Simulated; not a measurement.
**Collinear magnetic orders of NiF3**

Wanted: the moments of NiF3 and the energy of each order that was tried.

Program: an electronic-structure code. Level of theory: LDA with U = 6 eV on Ni d; plane-wave spin-polarised DFT, collinear, default PAW files, self-consistent single point. Results are calculated unless marked as measured.

### Step 1. Starting point

Symmetry: R-3, No. 148, trigonal system. The conventional cell has a = 4.753 Å, b = 4.753 Å, c = 12.965 Å, α = 90.00°, β = 90.00°, γ = 120.00°. Nearest to Ni lie 6 F at 1.81 Å. Nearest to Ni lie 6 F at 1.93 Å. F has 2 Ni at 1.81 to 1.93 Å nearest. Farther neighbours and most contacts between anions are not listed.

Coordinates:

```cif
data_structure
_symmetry_space_group_name_H-M 'P 1'
_symmetry_Int_Tables_number 1
_cell_length_a 5.1194
_cell_length_b 5.1194
_cell_length_c 5.1194
_cell_angle_alpha 55.321
_cell_angle_beta 55.321
_cell_angle_gamma 55.321
_cell_volume 84.56
loop_
_atom_site_label
_atom_site_type_symbol
_atom_site_fract_x
_atom_site_fract_y
_atom_site_fract_z
_atom_site_occupancy
Ni1 Ni 0.00000 0.00000 0.00000 1
Ni2 Ni 0.50000 0.50000 0.50000 1
F3 F 0.61915 0.23917 0.89952 1
F4 F 0.89952 0.61915 0.23917 1
F5 F 0.23917 0.89952 0.61915 1
F6 F 0.38085 0.76083 0.10048 1
F7 F 0.10048 0.38085 0.76083 1
F8 F 0.76083 0.10048 0.38085 1
```

### Step 2. Start 1: ferro ++

The first start has every moment pointing the same way.

input.yaml

```yaml
crystal:
  lattice:
    - [2.3766145019, 1.3721390224, 4.3217485407]
    - [-2.3766145019, 1.3721390224, 4.3217485407]
    - [0.0, -2.7442780448, 4.3217485407]
  atoms:
    - { symbol: Ni, position: [0.0, 0.0, 0.0], spin: 2.0 }
    - { symbol: Ni, position: [0.5, 0.5, 0.5], spin: 2.0 }
    - { symbol: F, position: [0.61914523, 0.23917121, 0.89952016] }
    - { symbol: F, position: [0.89952016, 0.61914523, 0.23917121] }
    - { symbol: F, position: [0.23917121, 0.89952016, 0.61914523] }
    - { symbol: F, position: [0.38085477, 0.76082879, 0.10047984] }
    - { symbol: F, position: [0.10047984, 0.38085477, 0.76082879] }
    - { symbol: F, position: [0.76082879, 0.10047984, 0.38085477] }
magnetization:
  spin_polarized: true
kpoints:
  mp_grid: { grid: [8, 8, 8] }
hamiltonian:
  xc: lda
  hubbard:
    sites: [{ species: Ni, l: d, u_eff: 6.0 }]
    projectors: ortho-atomic
scf:
  occupations: { method: fermi_dirac, width: 0.05 }
checkpoint:
  write: ground.run
  compress: false
  write_wavefunctions: false
  write_every: 100000
output:
  write_density: true
  write_potential: true
  elf: true
  volumetric_format: npy
```

Launch:

```console
$ dft run input.yaml --threads 4 --pin off --max-ram 8192MiB --backend cpu --events-out ev --progress --plain --runs-dir out
```

Numbers of over 12 decimals in the logs are rounded to 6 here.

The program printed:

```text
Engine: dft, x86_64-unknown-linux-gnu
Pseudopotentials: kind: paw
Pseudopotential: Ni, paw, valence charge 18, recommended cutoff 420 eV (normal), Ni.paw
Pseudopotential: F, paw, valence charge 7, recommended cutoff 420 eV (normal), F.paw
Functional definition: SPW92
  exchange = slater_x
  correlation = pw_c
Crystal: 8 atoms, lattice volume = 84.561 Å³
Basis set: ecut = 420 eV, 1629 PW (Γ)
Bands: 50, of which v1, the nominal top of the filled ones, is band 39 counted from 1 (38 counted from 0)
Symmetry: 6 space group operations
Space group: R-3 (ITA 148), of the structure as read, at distance tolerance 4.4e-5 Å
Magnetic group: BNS 148.17 (UNI 1247), of the structure as read, at distance tolerance 4.4e-5 Å
k-points: 90 of 512
Non-local potential: Ni, projectors of the file, l = 0: 3, l = 1: 2, l = 2: 3, l = 3: 1
Non-local potential: F, projectors of the file, l = 0: 2, l = 1: 2, l = 2: 1
PAW form: soft (Blöchl's): semilocal exchange-correlation on the pseudo side does not see the compensation charge
PAW frozen core: Ni, regenerated for the run's functional, and the local potential with it (the file was generated under x = pbe(κ = 0.804, μ = 0.219515), c = pbe(β = 0.066725))
PAW frozen core: F, regenerated for the run's functional, and the local potential with it (the file was generated under x = pbe(κ = 0.804, μ = 0.219515), c = pbe(β = 0.066725))
PAW one-centre angular grid: Ni, 590 points (default); XC on 64 Gauss nodes
PAW one-centre angular grid: F, 110 points (default); XC on 64 Gauss nodes
Initial density: superposition of atomic densities (chi_scale 0.1, normalization cell, long waves kept (reshape's long-wave potential 0.06 eV rms))
Starting moments: Σ|m| = 4 μB on 2 of 8 sites
Initial wavefunctions: pseudopotential atomic-orbital guess
Functional: x = slater, c = lda
SCF iter   1: F=—  HF=-16333.227712 eV  |F-HF|=—  |Δ(HF+E_count)|=         —  Δρ=4.05e-1 (↑1.48e-1 ↓4.05e-1)  dr2=2.00e2  dr2_m=1.46e1  M=1.382 μB ∫|m|=1.397 μB  β_m=0.30  ethr=3.10e-3  ⟨swp⟩=6.0  Hψ=35255  notcnv=0  defer=12
preconditioner: auto → Kerker (q_TF=auto, 2.692 Å⁻¹)  [metal: Δε(μ)=0.000 eV  Ē_g=18.279 eV  σ=0.050 eV  W_gap=0.00  n_scr=26 (ndim 8)  ℏωp=31.8 eV  f_vac=0.083  D(μ)=21.02/eV (n_scr^D=428)]
spin=Collinear: Kerker preconditioning applied to the charge; magnetization (m = ρ↑ − ρ↓) channel mixes plain (no charge-response kernel on spin).
SCF iter   2: F=—  HF=-16299.134102 eV  |F-HF|=—  |Δ(HF+E_count)|=    3.41e1  Δρ=7.94e-2 (↑7.94e-2 ↓7.86e-2)  dr2=9.18e0  dr2_m=1.40e0  M=2.034 μB ∫|m|=2.167 μB  β_m=0.30  ethr=3.10e-3  ⟨swp⟩=4.0  Hψ=25204  notcnv=0  defer=518
preconditioner: auto → Resta (q_TF=auto, 2.692 Å⁻¹)  ε∞=4.4  [insulator: Δε(μ)=0.186 eV  Ē_g=17.262 eV  σ=0.050 eV  W_gap=0.72  n_scr=26 (ndim 8)  ℏωp=31.8 eV  f_vac=0.067  D(μ)=0.69/eV (n_scr^D=0)  ε∞_Penn≈4.4]
spin=Collinear: Resta preconditioning applied to the charge; magnetization (m = ρ↑ − ρ↓) channel mixes plain (no charge-response kernel on spin).
SCF iter   3: F=—  HF=-16298.365341 eV  |F-HF|=—  |Δ(HF+E_count)|=   7.69e-1  Δρ=8.04e-2 (↑5.84e-2 ↓8.04e-2)  dr2=9.72e0  dr2_m=4.10e-1  M=2.359 μB ∫|m|=2.395 μB  β_m=0.30  ethr=3.10e-3  ⟨swp⟩=3.0  Hψ=19201  notcnv=0  defer=636
SCF iter   4: F=—  HF=-16298.467087 eV  |F-HF|=—  |Δ(HF+E_count)|=   1.02e-1  Δρ=5.67e-2 (↑5.67e-2 ↓4.07e-2)  dr2=2.53e0  dr2_m=5.99e-1  M=2.001 μB ∫|m|=2.218 μB  β_m=0.30  ethr=3.10e-3  ⟨swp⟩=2.6  Hψ=16185  notcnv=0  defer=631
SCF iter   5: F=—  HF=-16298.993275 eV  |F-HF|=—  |Δ(HF+E_count)|=   5.26e-1  Δρ=3.50e-2 (↑3.50e-2 ↓1.85e-2)  dr2=4.90e-1  dr2_m=4.50e-1  M=2.001 μB ∫|m|=2.274 μB  β_m=0.30  ethr=3.10e-3  ⟨swp⟩=3.0  Hψ=18615  notcnv=0  defer=633
SCF iter   6: F=—  HF=-16299.565621 eV  |F-HF|=—  |Δ(HF+E_count)|=   5.72e-1  Δρ=2.64e-2 (↑2.51e-2 ↓2.64e-2)  dr2=5.59e-1  dr2_m=3.22e-1  M=2.000 μB ∫|m|=2.319 μB  β_m=0.30  ethr=6.29e-4  ⟨swp⟩=2.7  Hψ=12871  notcnv=0  defer=655
SCF iter   7: F=—  HF=-16300.008969 eV  |F-HF|=—  |Δ(HF+E_count)|=   4.43e-1  Δρ=2.80e-2 (↑2.36e-2 ↓2.80e-2)  dr2=1.18e0  dr2_m=1.34e-1  M=2.000 μB ∫|m|=2.298 μB  β_m=0.30  ethr=6.29e-4  ⟨swp⟩=3.0  Hψ=15672  notcnv=0  defer=924
SCF iter   8: F=—  HF=-16299.949766 eV  |F-HF|=—  |Δ(HF+E_count)|=   5.92e-2  Δρ=1.67e-2 (↑1.67e-2 ↓1.39e-2)  dr2=3.60e-2  dr2_m=1.71e-1  M=2.000 μB ∫|m|=2.371 μB  β_m=0.30  ethr=6.29e-4  ⟨swp⟩=2.7  Hψ=14050  notcnv=0  defer=949
SCF iter   9: F=—  HF=-16300.064594 eV  |F-HF|=—  |Δ(HF+E_count)|=   1.15e-1  Δρ=1.22e-2 (↑1.21e-2 ↓1.22e-2)  dr2=2.54e-2  dr2_m=1.03e-1  M=2.000 μB ∫|m|=2.387 μB  β_m=0.30  ethr=4.62e-5  ⟨swp⟩=2.1  Hψ=15109  notcnv=0  defer=946
SCF iter  10: F=—  HF=-16300.126852 eV  |F-HF|=—  |Δ(HF+E_count)|=   6.23e-2  Δρ=1.09e-2 (↑9.39e-3 ↓1.09e-2)  dr2=7.94e-3  dr2_m=7.78e-2  M=2.000 μB ∫|m|=2.409 μB  β_m=0.30  ethr=3.25e-5  ⟨swp⟩=1.6  Hψ=10771  notcnv=0  defer=947
[...]
spin-set hold released at iteration 10 (site moments contracting): the magnetisation degrees of freedom join the quasi-Newton model from the next iteration; the mixer history was flushed
[...]
SCF 1 converged in 26 iterations: F = -16300.233943 eV  dr2 = 2.34e-10
  greatest PAW one-centre occupation: 1.002 electrons in one spin orbital (limit 2), on the Ni atom at site 1 (counted from 0), in its partial waves of l = 1
Initial density: read from a saved state, or passed on in memory by an earlier SCF of this step, an earlier step, the calling program or the single point that the run made first
Starting moments: Σ|m| = 4 μB on 2 of 8 sites; this step starts from the density that it was given
Initial wavefunctions: those read from a saved state, or passed on in memory by an earlier step or the calling program
[...]
preconditioner: auto → Resta (q_TF=auto, 2.692 Å⁻¹)  ε∞=4.4  [insulator: Δε(μ)=0.827 eV  Ē_g=17.371 eV  σ=0.050 eV  W_gap=1.00  n_scr=26 (ndim 8)  ℏωp=31.8 eV  f_vac=0.141  D(μ)=0.00/eV (n_scr^D=0)  ε∞_Penn≈4.4]
spin=Collinear: Resta preconditioning applied to the charge; magnetization (m = ρ↑ − ρ↓) channel mixes plain (no charge-response kernel on spin).
[...]
preconditioner: auto → Kerker (q_TF=auto, 2.692 Å⁻¹)  [metal: Δε(μ)=0.008 eV  Ē_g=17.329 eV  σ=0.050 eV  W_gap=0.04  n_scr=26 (ndim 8)  ℏωp=31.8 eV  f_vac=0.139  D(μ)=3.33/eV (n_scr^D=26)]
spin=Collinear: Kerker preconditioning applied to the charge; magnetization (m = ρ↑ − ρ↓) channel mixes plain (no charge-response kernel on spin).
[...]
an SCF towards Hund's moment on open shells that bore less, with the run's symmetry operations kept, reached no lower state that the run goes on to. This is no proof of a minimum
Symmetry: 1 space group operations
k-points: 260 of 512 (time reversal used)
[...]
preconditioner: auto → Kerker (q_TF=auto, 2.692 Å⁻¹)  [metal: Δε(μ)=0.001 eV  Ē_g=18.279 eV  σ=0.050 eV  W_gap=0.00  n_scr=26 (ndim 8)  ℏωp=31.8 eV  f_vac=0.083  D(μ)=21.10/eV (n_scr^D=428)]
spin=Collinear: Kerker preconditioning applied to the charge; magnetization (m = ρ↑ − ρ↓) channel mixes plain (no charge-response kernel on spin).
[...]
preconditioner: auto → Resta (q_TF=auto, 2.692 Å⁻¹)  ε∞=4.4  [insulator: Δε(μ)=0.175 eV  Ē_g=17.264 eV  σ=0.050 eV  W_gap=0.69  n_scr=26 (ndim 8)  ℏωp=31.8 eV  f_vac=0.067  D(μ)=0.75/eV (n_scr^D=0)  ε∞_Penn≈4.4]
spin=Collinear: Resta preconditioning applied to the charge; magnetization (m = ρ↑ − ρ↓) channel mixes plain (no charge-response kernel on spin).
[...]
SCF iter  58: F=—  HF=-16300.233444 eV  |F-HF|=—  |Δ(HF+E_count)|=         —  Δρ=5.07e-4 (↑5.07e-4 ↓5.05e-4)  dr2=3.71e-5  dr2_m=1.78e-4  M=2.000 μB ∫|m|=2.398 μB  ethr=2.83e-6  ⟨swp⟩=2.1  Hψ=33708  notcnv=0  defer=2771
Mixer restart at iter 58: flushing history
SCF iter  59: F=—  HF=-16300.233944 eV  |F-HF|=—  |Δ(HF+E_count)|=         —  Δρ=4.46e-5 (↑2.94e-5 ↓4.46e-5)  dr2=9.27e-8  dr2_m=1.01e-6  M=2.000 μB ∫|m|=2.353 μB  β_m=0.86  ethr=1.30e-10  ⟨swp⟩=3.3  Hψ=51193  notcnv=0  defer=1358
Mixer restart at iter 59: flushing history
SCF iter  60: F=—  HF=-16300.233943 eV  |F-HF|=—  |Δ(HF+E_count)|=   1.47e-6  Δρ=1.86e-5 (↑1.86e-5 ↓7.68e-6)  dr2=7.69e-8  dr2_m=1.19e-7  M=2.000 μB ∫|m|=2.353 μB  β_m=0.89  ethr=1.19e-10  ⟨swp⟩=2.0  Hψ=50477  notcnv=0  defer=1358
SCF iter  61: F=—  HF=-16300.233943 eV  |F-HF|=—  |Δ(HF+E_count)|=   2.49e-8  Δρ=1.50e-5 (↑1.50e-5 ↓9.07e-6)  dr2=2.72e-7  dr2_m=9.80e-9  M=2.000 μB ∫|m|=2.353 μB  β_m=0.71  ethr=9.85e-11  ⟨swp⟩=2.0  Hψ=46337  notcnv=0  defer=1359
SCF iter  62: F=—  HF=-16300.233943 eV  |F-HF|=—  |Δ(HF+E_count)|=   7.14e-8  Δρ=5.30e-6 (↑5.30e-6 ↓2.63e-6)  dr2=3.29e-9  dr2_m=1.14e-8  M=2.000 μB ∫|m|=2.353 μB  β_m=0.76  ethr=9.85e-11  ⟨swp⟩=2.0  Hψ=46321  notcnv=0  defer=1358
SCF iter  63: F=-16300.233943 eV  HF=-16300.233943 eV  |F-HF|=8.47e-9  |Δ(HF+E_count)|=   5.02e-9  Δρ=1.86e-6 (↑1.86e-6 ↓1.45e-6)  dr2=8.60e-9  dr2_m=9.27e-11  M=2.000 μB ∫|m|=2.353 μB  ethr=4.22e-12  ⟨swp⟩=5.9  Hψ=100385  notcnv=0
SCF 2 converged in 63 iterations: F = -16300.233943 eV  dr2 = 8.60e-9
an SCF from ferromagnetic starting moments (2.00, 2.00, 0.00, 0.00, 0.00, 0.00, 0.00, 0.00 Bohr magnetons, atom by atom) closed no lower than the state that the run had reached (-0.00 meV in free energy), which stands; the SCF set out from the atoms and, under a Hubbard term, can stand on another filling of the shells than the run's state, so that by this SCF it is not known whether that order lies lower
Symmetry: 2 space group operations
k-points: 260 of 512
iter 1 solved again at ethr=5.47e-12 eV; its pass at ethr=1.28e-6 eV (dr2=4.27e-9 eV) is discarded
SCF iter   1: F=—  HF=-16300.233943 eV  |F-HF|=—  |Δ(HF+E_count)|=         —  Δρ=5.34e-7 (↑3.14e-7 ↓5.34e-7)  dr2=2.34e-10  dr2_m=6.37e-11  M=2.000 μB ∫|m|=2.353 μB  ethr=5.47e-12  ⟨swp⟩=1.9  Hψ=252394  notcnv=0
spin=Collinear: Resta preconditioning applied to the charge; magnetization (m = ρ↑ − ρ↓) channel mixes plain (no charge-response kernel on spin).
an SCF along what the orbitals of the run's state read of its open shells (or to have them read: on a GPU, or by another smearing), with 4 of the crystal's symmetry operations given up (260 k-points in place of 90), reached no lower state that the run goes on to. This is no proof of a minimum
SCF converged after 26 iterations
an eigenvalue changed by more than its tolerance at an iteration that met the thresholds in force, so the SCF went on 2 times, its first undamped step at iteration 24: the last check found none over its tolerance
Magnetization: 2.0000 μB (40.0000 up, 38.0000 down)
Absolute magnetization: 2.3607 μB (∫|ρ↑−ρ↓|, with the PAW one-centre terms)
Spin contamination: 0.0911 ħ² per cell (⟨S²⟩ above its minimum at these occupations)
Per-site moments (μB) at R_I (Å): [(0.405472, 0.746307), (1.583101, 0.795960), (-0.014582, 0.746307), (-0.014582, 0.746307), (-0.014582, 0.746307), (-0.014582, 0.746307), (-0.014582, 0.746307), (-0.014582, 0.746307)]
Free energy (F): -16300.233943 eV
Harris-Foulkes:  -16300.233943 eV  (|F-HF|=4.68e-9)
Internal energy: -16300.233907 eV  (E = F + TS)
E sigma→0 (E₀):  -16300.233925 eV
Entropy (-TS):   -0.000036 eV (-0.005 meV/atom)
Fermi energy:    3.829673 eV
--- Per-component energies (eV) ---
  E_band       = -1291.978549
  E_kinetic    = 1771.182544
  E_local      = -13035.470401  (includes V_loc(G=0)·N_el)
  E_nonlocal   = 1723.763837
  E_hartree    = 5262.525252
  E_xc         = -628.991160
  E_vxc        = -814.105773  (∫ρ·V_xc dr)
  E_hubbard    = 4.044190  (on-site DFT+U / exact-exchange correction)
  E_vhub       = -40.773347  (the Hubbard potential's part of the band-sum identity)
  E_paw        = -4234.688016  (= ΣΔE_a)
  E_vpaw       = -1421.640157  (= ΣTr[D̂ρ^β])
  E_aug_tail   = 0.012928  (compensation charges beyond the density's cutoff)
  E_ewald      = -7164.160831
  E_core_change = 1.547751  (= ΣΔE_core)
  E_smearing   = -0.000036  (= −TS)
  E_closure    = -0.000000  (closes the sum)
  Σ components = -16300.233943   (vs F -16300.233943, Δ=0.00e0)
--- Band table (eV; the first three rows and the last of 180) ---
  k-point 0 ↑: bands = [... 35 lower, 2.5400, 2.5400, 2.5444, 3.1222, 3.1222, 5.1034, 5.1034, 10.9502, ... 7 higher]
  k-point 1 ↑: bands = [... 35 lower, 2.4813, 2.5895, 2.6000, 3.0816, 3.1433, 5.0189, 5.0260, 11.2140, ... 7 higher]
  k-point 2 ↑: bands = [... 35 lower, 2.4533, 2.6589, 2.6806, 3.0323, 3.2129, 4.7799, 4.8249, 11.9222, ... 7 higher]
  k-point 89 ↓: bands = [... 35 lower, 2.6696, 2.8653, 2.8653, 5.3742, 5.3742, 7.9232, 7.9232, 13.4120, ... 7 higher]
Occupation matrices written to <dir>
```

The job ended after 4.3 min (4 threads of AMD EPYC 9R14 (Zen 4), shared host; peak memory 3.7 GiB).

Site moment by atom:

| atom | site moment (μB) |
| --- | --- |
| Ni1 | 0.41 |
| Ni2 | 1.58 |
| F3 | -0.01 |
| F4 | -0.01 |
| F5 | -0.01 |
| F6 | -0.01 |
| F7 | -0.01 |
| F8 | -0.01 |

The run ends ferromagnetic, with moments up to 1.58 μB.

Spin density in the ac plane of the conventional cell at fractional y = 0.000, with atoms of Ni and F within 0.2 Å of it.

Ten even steps from '_' (-0.1 e/Å³) to '@' (3.8 e/Å³), each cell a mean:
```
..________________________..
____________________________
____________________________
____________________________
____________________________
____________________________
____________________________
____________________________
____________________________
____________________________
____________________________
@@::____________________..##
++--______________________--
____________________________
____________________________
____________________________
____________________________
____________________________
____________________________
____________________________
____________________________
____________________________
____________________________
::..______________________..
```
Columns run along a (4.8 Å), rows up along c (13.0 Å), edges of the conventional cell, whose origin can differ from the input's. Atoms in or near the plane, at fractional coordinates: Ni at (0.00, 0.00), Ni at (0.00, 0.50), F at (0.70, 0.92), F at (0.65, 0.25), F at (0.65, 0.59), F at (0.30, 0.08), F at (0.35, 0.75), F at (0.35, 0.41).

Valence density in the ac plane of the conventional cell at fractional y = 0.000, with atoms of Ni and F within 0.2 Å of it. It is the smooth field of the valence electrons, not physical close to the nuclei.

Ten steps, logarithmic in the rise over the least value, from '_' (0 e/Å³) to '@' (36 e/Å³), each cell a mean:
```
%%**::__________::----::==##
::....________..==##**==::::
______________..--**++--..__
________________......______
______..::--::..____________
____..--**##++::____________
______--****==::____________
________..::..______________
______________..::--::..____
______________::++##**--..__
==--..________::==**++::::==
@@##--__________........++@@
%%**::::::::..________..==%%
::..::==****==..________..::
____..==****--..____________
______..::....______________
______________..----::______
____________..==**##++::____
____________..--++**==..____
______________........______
______::--::..______________
__..::++##**--______________
==--::++**++::__________::==
@@##--::::..__________..++@@
```
Columns run along a (4.8 Å), rows up along c (13.0 Å), edges of the conventional cell, whose origin can differ from the input's. Atoms in or near the plane, at fractional coordinates: Ni at (0.00, 0.00), Ni at (0.00, 0.50), F at (0.70, 0.92), F at (0.65, 0.25), F at (0.65, 0.59), F at (0.30, 0.08), F at (0.35, 0.75), F at (0.35, 0.41).

ELF in the ac plane of the conventional cell at fractional y = 0.000, with atoms of Ni and F within 0.2 Å of it. It is the smooth field of the valence electrons, not physical close to the nuclei.

Ten even steps from '0' (0.00) to '9' (0.82), each cell a mean:
```
64200003787424
21000017987831
00000004889940
00000101255410
00257763000000
01699797200000
01699896100000
00146641111000
00000003688620
00000028989930
32100028988612
74210002453125
63147762000135
21498996000012
01699984000000
00256521110000
00000015787410
00000059879930
00000048989720
00001012554100
01478630000000
02798883000000
32588993000012
74235630011136
```
Columns run along a (4.8 Å), rows up along c (13.0 Å), edges of the conventional cell, whose origin can differ from the input's. Atoms in or near the plane, at fractional coordinates: Ni at (0.00, 0.00), Ni at (0.00, 0.50), F at (0.70, 0.92), F at (0.65, 0.25), F at (0.65, 0.59), F at (0.30, 0.08), F at (0.35, 0.75), F at (0.35, 0.41).

[end of part 1 of 2]

[Logs and program files are shortened in this print: banners, set-up blocks, solver, clock and traceback lines can be left out without a mark of their own.]

[Logs are printed without paths, hosts, clocks, repeated set-up lines and the standing remarks that a program may print on its own settings, such as how far it seeks lower states.]

[Hosts, paths, dates, database ids (printed as entryN), source tags and the programs' standing remarks are cut or masked in the printed files.]

[Where a cell is said to come from a database of computed structures, the database is the Materials Project.]
